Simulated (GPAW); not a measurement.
Consider YNiC2 (Amm2).

```cif
data_structure
_symmetry_space_group_name_H-M 'P 1'
_symmetry_Int_Tables_number 1
_cell_length_a 3.6105
_cell_length_b 3.7387
_cell_length_c 3.7387
_cell_angle_alpha 73.724
_cell_angle_beta 90.000
_cell_angle_gamma 90.000
_cell_volume 48.44
loop_
_atom_site_label
_atom_site_type_symbol
_atom_site_fract_x
_atom_site_fract_y
_atom_site_fract_z
_atom_site_occupancy
Y1 Y 0.00000 0.00314 0.00314 1
Ni2 Ni 0.50000 0.61343 0.61343 1
C3 C 0.50000 0.15059 0.45584 1
C4 C 0.50000 0.45584 0.15059 1
```

Absorber: atom 2, with 2 C at 1.93 Å and 2 C at 1.98 Å (4-fold, site symmetry mm2). Method: GPAW, LDA, excited-electron core hole (neutral cell), 24-atom cell with 7.0 Å between holes, 3×3×3 k points, dipole transitions, Gaussian full width 1.44 eV up to 4 eV, rising linearly to 3.5 eV at 25 eV.

What does the Ni K edge look like?

Main maxima up to 30 eV above the zero (height): 1.5 eV (0.38), 5.8 eV (0.64), 11.8 eV (1.53), 16.0 eV (1.74) and 24.1 eV (1.44). A K edge sees empty p states. The first eV above the zero hold little dipole weight, as the lowest empty bands are of d character; the main edge, of 4p character, rises through 0.6 near 8 eV above the zero. The total-energy difference is 8312.68 eV. The tabulated edge of the element is 8333 eV. The functional leaves an error in such absolute values: in the free atom LDA prices this hole 17.6 eV below PBE (computed apart), and PBE is itself good to a few eV.

The Ni K spectrum (energy from the lowest empty level; intensity scaled to a mean of 1 over the first 20 eV; polarised curves are means over the symmetry-equivalent atoms):

| E (eV) | isotropic | ε ∥ x | ε ∥ y | ε ∥ z |
| --- | --- | --- | --- | --- |
| -2.0 | 0.00 | 0.00 | 0.00 | 0.00 |
| -1.4 | 0.01 | 0.01 | 0.01 | 0.00 |
| -0.8 | 0.05 | 0.09 | 0.04 | 0.02 |
| -0.2 | 0.16 | 0.30 | 0.13 | 0.06 |
| 0.4 | 0.29 | 0.52 | 0.23 | 0.11 |
| 1.0 | 0.36 | 0.63 | 0.30 | 0.13 |
| 1.6 | 0.37 | 0.62 | 0.35 | 0.15 |
| 2.2 | 0.36 | 0.55 | 0.36 | 0.16 |
| 2.8 | 0.34 | 0.52 | 0.33 | 0.17 |
| 3.4 | 0.33 | 0.50 | 0.29 | 0.20 |
| 4.0 | 0.37 | 0.53 | 0.27 | 0.30 |
| 4.6 | 0.47 | 0.72 | 0.26 | 0.42 |
| 5.2 | 0.58 | 1.04 | 0.27 | 0.44 |
| 5.8 | 0.64 | 1.29 | 0.27 | 0.36 |
| 6.4 | 0.56 | 1.20 | 0.22 | 0.27 |
| 7.0 | 0.43 | 0.89 | 0.15 | 0.24 |
| 7.6 | 0.42 | 0.81 | 0.10 | 0.34 |
| 8.2 | 0.62 | 1.26 | 0.09 | 0.50 |
| 8.8 | 0.90 | 1.99 | 0.12 | 0.60 |
| 9.4 | 1.11 | 2.46 | 0.20 | 0.68 |
| 10.0 | 1.24 | 2.50 | 0.35 | 0.88 |
| 10.6 | 1.37 | 2.28 | 0.60 | 1.22 |
| 11.2 | 1.49 | 2.01 | 0.93 | 1.53 |
| 11.8 | 1.53 | 1.72 | 1.28 | 1.60 |
| 12.4 | 1.50 | 1.40 | 1.63 | 1.47 |
| 13.0 | 1.44 | 1.12 | 1.92 | 1.26 |
| 13.6 | 1.39 | 0.95 | 2.10 | 1.13 |
| 14.2 | 1.42 | 0.89 | 2.22 | 1.13 |
| 14.8 | 1.52 | 0.90 | 2.40 | 1.27 |
| 15.4 | 1.66 | 0.92 | 2.59 | 1.49 |
| 16.0 | 1.74 | 0.91 | 2.63 | 1.67 |
| 16.6 | 1.68 | 0.85 | 2.44 | 1.76 |
| 17.2 | 1.55 | 0.77 | 2.10 | 1.78 |
| 17.8 | 1.43 | 0.72 | 1.76 | 1.80 |
| 18.4 | 1.35 | 0.71 | 1.49 | 1.84 |
| 19.0 | 1.31 | 0.75 | 1.30 | 1.87 |
| 19.6 | 1.29 | 0.84 | 1.16 | 1.86 |
| 20.2 | 1.27 | 0.94 | 1.05 | 1.82 |
| 20.8 | 1.26 | 1.03 | 0.98 | 1.78 |
| 21.4 | 1.28 | 1.12 | 0.96 | 1.76 |
| 22.0 | 1.32 | 1.19 | 1.01 | 1.76 |
| 22.6 | 1.37 | 1.25 | 1.09 | 1.77 |
| 23.2 | 1.41 | 1.31 | 1.18 | 1.75 |
| 23.8 | 1.44 | 1.36 | 1.24 | 1.71 |
| 24.4 | 1.44 | 1.39 | 1.27 | 1.65 |
| 25.0 | 1.42 | 1.40 | 1.26 | 1.58 |
| 25.6 | 1.38 | 1.39 | 1.23 | 1.51 |
| 26.2 | 1.33 | 1.36 | 1.19 | 1.44 |
| 26.8 | 1.29 | 1.33 | 1.15 | 1.39 |
| 27.4 | 1.24 | 1.29 | 1.10 | 1.34 |
| 28.0 | 1.21 | 1.26 | 1.05 | 1.30 |
| 28.6 | 1.19 | 1.25 | 1.03 | 1.27 |
| 29.2 | 1.19 | 1.25 | 1.06 | 1.25 |
| 29.8 | 1.20 | 1.25 | 1.13 | 1.22 |
| 30.4 | 1.22 | 1.24 | 1.23 | 1.20 |
| 31.0 | 1.24 | 1.20 | 1.34 | 1.18 |
| 31.6 | 1.24 | 1.13 | 1.45 | 1.15 |

The hole lies in one spin channel, while the script sums the empty states of both and takes the lower zero; where the two channels are split, this blurs and shifts the curve. Quadrupole 1s→3d transitions, which feed the pre-edge, are not in the dipole spectrum. The starting moments shrank to 0.00 μB or less, so this is hardly a magnetic state. The mesh is coarse (0.35 Å⁻¹ between points), so small maxima may be mesh ripples. Lifetime broadening is put in by hand, and intensities beyond about 20 eV depend on it and on the partial waves. The structure is a computed Materials Project entry and may be a hypothetical form.

What the underlying runs cost (GPAW, LDA, spin-polarised, YNiC2, cutoff 430 eV), all on 4 MPI ranks of Arm Neoverse N1, shared host:

| run | atoms | k-mesh | spectrum's k-mesh | empty bands | core hole | wall time |
| --- | --- | --- | --- | --- | --- | --- |
| SCF | 4 | 7×7×7 | – | – | – | 40 s |
| core-level spectrum | 24 | 3×3×3 | 3×3×3 | 235 | XCH | 33 min |

[Banner, clock and machine lines of the logs are left out without a mark of their own.]

[Logs are printed without paths, hosts, clocks, repeated set-up lines and the standing remarks that a program may print on its own settings, such as how far it seeks lower states.]

[Hosts, paths, dates, database ids (printed as entryN), source tags and the programs' standing remarks are cut or masked in the printed files.]

[Lists of maxima count a maximum above −3 eV only where it reaches 4 % of the highest in the window and stands out from its surroundings by 2 % of it (1.5 % where it reaches 55 %); shoulders and weaker maxima are passed over, and of the rest the first, up to two pre-edge ones and the few strongest are named.]
